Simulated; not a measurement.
# One crystal, many levels of theory: Ba2CeSnO6 (Fm-3m), part 2 of 2

Aim: the gap of Ba2CeSnO6 (Fm-3m) at several levels of theory on one structure, with the time that each takes.

Density functionals, hybrids and G0W0, plane waves, PAW. Known limits of the many-body steps: finite bands, screening cutoff and k mesh; no spin-orbit coupling in G0W0; no spin polarisation.

So far. Step 11 (G0W0@HSE06, 4×4×4 mesh, 890 empty bands, screening to …): Over all 8 irreducible mesh points the G0W0 gap is 5.485 eV, from k = Γ to k = (0.000, -0.500, -0.500). The HSE06 gap of this run on the mesh is 4.145 eV. Other states bound it: the two that bound the G0W0 gap lie 4.153 eV apart in HSE06, so state for state the correction is 5.485 − 4.153 = +1.332 eV, while gap against gap it is 5.485 − 4.145 = +1.340 eV. G0W0@HSE06 against G0W0@PBE with 931 bands: 5.485 − 4.717 = +0.768 eV.

In doubt: a part-filled 4f shell, where there is one, can sit in one of many states (step 5), so energies may not be the lowest and differences between runs may mislead; one-shot GW on d or f shells is unsure (steps 10, 11, 12), so the values of those runs are not to be relied on; masses and optical values from hybrid runs of this build are listed as unsure, which bears on the screening that GW takes from such a start.

**13. The ladder**

Each gap is the least one over the points named; times are wall times on shared hosts, not benchmarks. A G0W0 time includes the run's own self-consistent start. Runs with listed points see these and the mesh alone, so an edge that moves elsewhere is missed. Rows marked * are further runs, not shown as steps, whose inputs differ from the G0W0 step on the same start in the columns given; solver thresholds can differ too. Rows marked ? have an edge level that the program doubts. Symmetry makes (0.500, 0.500, 0.500) and (0.000, 0.000, -0.500) one point. Symmetry makes (0.500, 0.000, 0.500) and (0.000, -0.500, -0.500) one point.

```csv
level,mesh,"files, cutoff","bands summed, screening",points,gap (eV),valence top,conduction bottom,least direct gap (eV),time
LDA,6×6×6,"soft_1 PAW, 420 eV",-,mesh and listed points,2.152,Γ,"(0.500, 0.500, 0.500)",2.153,9.4 s
PBEsol,6×6×6,"soft_1 PAW, 420 eV",-,mesh and listed points,2.184,Γ,"(0.500, 0.500, 0.500)",2.186,4.2 s
PBE,6×6×6,"soft_1 PAW, 420 eV",-,mesh and path,2.187,Γ,"(0.500, 0.500, 0.500)",2.189,11 s
PBE+SOC,6×6×6,"soft_1 PAW, 420 eV",-,mesh and listed points,2.122,Γ,"(0.500, 0.000, 0.500)",2.131,14 s
r2SCAN,6×6×6,"soft_1 PAW, 500 eV",-,mesh and listed points,2.480,Γ,"(0.500, 0.500, 0.500)",2.482,11 s
HSE06,4×4×4,"soft_1 PAW, 420 eV",-,mesh and listed points,4.145,Γ,"(0.500, 0.500, 0.500)",4.158,46 s
PBE0,4×4×4,"soft_1 PAW, 420 eV",-,mesh and listed points,4.917,Γ,"(0.500, 0.500, 0.500)",4.938,44 s
DDH-PBE0,4×4×4,"soft_1 PAW, 420 eV",-,mesh and listed points,4.363,Γ,"(0.500, 0.500, 0.500)",4.368,74 s
G0W0@PBE*?,4×4×4,"soft_1 PAW, 420 eV","187, 54 eV",all 8 irreducible mesh points,4.918,"(0.000, 0.250, -0.250)","(0.000, 0.000, -0.500)",4.922,14 s
G0W0@PBE*?,4×4×4,"soft_1 PAW, 420 eV","454, 108 eV",all 8 irreducible mesh points,4.620,"(0.000, 0.250, -0.250)","(0.000, 0.000, -0.500)",4.623,22 s
G0W0@PBE?,4×4×4,"soft_1 PAW, 420 eV","931, 180 eV",all 8 irreducible mesh points,4.717,"(0.000, 0.250, -0.250)","(0.000, 0.000, -0.500)",4.721,55 s
G0W0@PBE*?,2×2×2,"soft_1 PAW, 420 eV","454, 108 eV",all 3 irreducible mesh points,4.683,"(0.000, 0.000, -0.500)","(0.000, 0.000, -0.500)",4.683,13 s
G0W0@HSE06,4×4×4,"soft_1 PAW, 420 eV","931, 180 eV",all 8 irreducible mesh points,5.485,Γ,"(0.000, -0.500, -0.500)",5.492,2.5 min
G0W0@PBEsol?,4×4×4,"soft_1 PAW, 420 eV","931, 180 eV",all 8 irreducible mesh points,4.766,"(0.000, 0.250, -0.250)","(0.000, 0.000, -0.500)",4.770,75 s
```

**14. Results**

| Quantity | Value |
| --- | --- |
| LDA, over mesh and listed points | 2.152 eV |
| PBEsol, over mesh and listed points | 2.184 eV |
| PBE, over mesh and path | 2.187 eV |
| PBE+SOC, over mesh and listed points | 2.122 eV |
| r2SCAN, over mesh and listed points | 2.480 eV |
| HSE06, over mesh and listed points | 4.145 eV |
| PBE0, over mesh and listed points | 4.917 eV |
| DDH-PBE0, over mesh and listed points | 4.363 eV |
| G0W0@PBE (931 bands, 4×4×4), over all 8 irreducible mesh points | 4.717 eV |
| G0W0@HSE06, over all 8 irreducible mesh points | 5.485 eV |
| G0W0@PBEsol, over all 8 irreducible mesh points | 4.766 eV |
| known limits | finite bands, screening cutoff and k mesh; no spin-orbit coupling in G0W0; no spin polarisation |

**Reading.** The rows run from 2.122 eV (PBE+SOC) to 5.485 eV (G0W0@HSE06). They differ in mesh, plane-wave cutoff, bands and screening cutoff of G0W0 and the points over which the gap was sought as well as in level, so only pairs that share these are like for like. PBEsol against LDA: 2.184 − 2.152 = +0.032 eV, with the same mesh, files and cutoff, and both edges at the same k points. PBE against PBEsol: 2.187 − 2.184 = +0.003 eV, with the same mesh, files and cutoff, and both edges at the same k points. PBE0 against HSE06: 4.917 − 4.145 = +0.772 eV, with the same mesh, files and cutoff, and both edges at the same k points. DDH-PBE0 against PBE0: 4.363 − 4.917 = −0.554 eV, with the same mesh, files and cutoff, and both edges at the same k points. G0W0@PBEsol against G0W0@PBE with 931 bands: 4.766 − 4.717 = +0.049 eV, with the same mesh, files and cutoffs, and both edges at the same k points. The program doubts an edge level of G0W0@PBE with 931 bands (4×4×4, soft_1 PAW). The program doubts an edge level of G0W0@PBEsol with 931 bands (4×4×4, soft_1 PAW). The dielectric-dependent hybrid took 0.201 of exact exchange, against 0.25 in PBE0. G0W0@PBE (931 bands, 4×4×4) moves the gap of its own start on the mesh by 4.717 − 2.187 = +2.530 eV, with other states at the edges (they lie 2.350 eV apart at the start). Both edges that PBE shows over mesh and path lie at k points where levels were corrected. G0W0 has the valence top at another k point than that. Levels at other points were not corrected, so a lower G0W0 gap elsewhere in the zone is not ruled out. G0W0@HSE06 moves the gap of its own start on the mesh by 5.485 − 4.145 = +1.340 eV, with other states at the edges (they lie 4.153 eV apart at the start). Both edges that HSE06 shows over mesh and listed points lie at k points where levels were corrected. G0W0 has the conduction bottom at another k point than that. Levels at other points were not corrected, so a lower G0W0 gap elsewhere in the zone is not ruled out. G0W0@PBEsol moves the gap of its own start on the mesh by 4.766 − 2.184 = +2.582 eV, with other states at the edges (they lie 2.350 eV apart at the start). Both edges that PBEsol shows over mesh and listed points lie at k points where levels were corrected. G0W0 has the valence top at another k point than that. Levels at other points were not corrected, so a lower G0W0 gap elsewhere in the zone is not ruled out. What spin-orbit coupling does to the G0W0 levels was not computed, so no sum with the G0W0 gap is formed. For G0W0@PBE: from 187 bands and 54 eV to 931 bands and 180 eV the gap moves by 4.717 − 4.918 = −0.201 eV (rung by rung 4.918, 4.620, 4.717 eV); bands and screening cutoff rise together, so their parts are not told apart. An edge row is in doubt in the runs with 187, 454 and 931 bands, so no limit is drawn and it is not known. The other G0W0 rows are shown at one basis each (931 bands), so their distance from the limit is not known here. With the 2×2×2 mesh in place of the 4×4×4 mesh and all else as in the G0W0@PBE row with 454 bands, the gap differs by 4.683 − 4.620 = +0.063 eV, and that of the start by 2.235 − 2.187 = +0.048 eV; an edge lies at another k point, so this need not be the shift of one pair of states. The program doubts an edge level of G0W0@PBE with 454 bands (2×2×2, soft_1 PAW). The program doubts an edge level of G0W0@PBE with 454 bands (4×4×4, soft_1 PAW). For G0W0@PBE (931 bands, 4×4×4): the program marks 24 of the 48 corrected levels as in doubt (Z under floor, energies apart), among them the conduction bottom. For G0W0@PBEsol: the program's warnings for this run: eigensolver not converged. The program marks 24 of the 48 corrected levels as in doubt (Z under floor, energies apart), among them the conduction bottom. The G0W0 runs are scalar-relativistic. The runs have no spin polarisation, and the cell holds Ce; whether a magnetic state lies lower is not shown here. The cell holds Ce; where the f levels lie against the gap was not analysed here. G0W0@PBE runs of this series with other atomic data on the same mesh, not shown as steps, give 4.861 eV (hard PAW, 930 eV, 1364 bands, screening to 234 eV); where bands and cutoffs differ too, the part of the files is not isolated. The program doubts an edge level of G0W0@PBE with 1364 bands (4×4×4, hard PAW).

Wall times in the study that this comes from, which may hold more runs than are used here (Ba2CeSnO6, 10 atoms), all on 1 × NVIDIA H100 80GB HBM3 (shared by up to 6 runs) with 2 threads of AMD EPYC 7R13 (Zen 3), shared host:

| run | level | k-mesh | cutoff | empty bands | screening cutoff | frequencies | runs | wall time |
| --- | --- | --- | --- | --- | --- | --- | --- | --- |
| SCF and bands | PBE | 6×6×6 | 420 eV | – | – | – | 1 | 11 s |
| G0W0 | PBE | 2×2×2 to 4×4×4 | 420 eV to 930 eV | 146 to 1319 | 54 eV to 234 eV | contour deformation | 5 | 13 s to 1.7 min each |
| SCF and bands | HSE06 | 4×4×4 | 420 eV | – | – | – | 1 | 46 s |
| SCF and bands | r2SCAN | 6×6×6 | 500 eV | – | – | – | 1 | 11 s |
| SCF and bands | PBE, spin-orbit | 6×6×6 | 420 eV | – | – | – | 1 | 14 s |
| G0W0 | HSE06 | 4×4×4 | 420 eV | 890 | 180 eV | contour deformation | 1 | 2.5 min |
| SCF and bands | PBE0 | 4×4×4 | 420 eV | – | – | – | 1 | 44 s |
| SCF and bands | LDA | 6×6×6 | 420 eV | – | – | – | 1 | 9.4 s |
| SCF and bands | PBEsol | 6×6×6 | 420 eV | – | – | – | 1 | 4.2 s |
| G0W0 | PBEsol | 4×4×4 | 420 eV | 890 | 180 eV | contour deformation | 1 | 75 s |
| SCF and bands | dielectric-dependent PBE0 | 4×4×4 | 420 eV | – | – | – | 1 | 74 s |

[Paths, hosts, dates, memory and timing lines, banners, echoed tables and standing remarks are left out of the program output.]

[Logs are printed without paths, hosts, clocks, repeated set-up lines and the standing remarks that a program may print on its own settings, such as how far it seeks lower states.]

[Runs of the session that timed out or met a known fault of the program may be left out.]

[Cells called generated may have been cut or substituted from an entry of the Crystallography Open Database or the Materials Project.]

[Hosts, paths, dates, database ids (printed as entryN), source tags and the programs' standing remarks are cut or masked in the printed files.]

[Where an RPA ε∞ is given, it is that of the G0W0 mesh and is not shown converged in it. Names of k-points follow the symmetry that the program found, which can be lower than the space group named. Band edges on a path are those of the sampled points; other points can move an edge, and change direct to indirect where valleys lie close.]

[Hybrid gaps are those of their k-mesh and are not shown converged in it.]
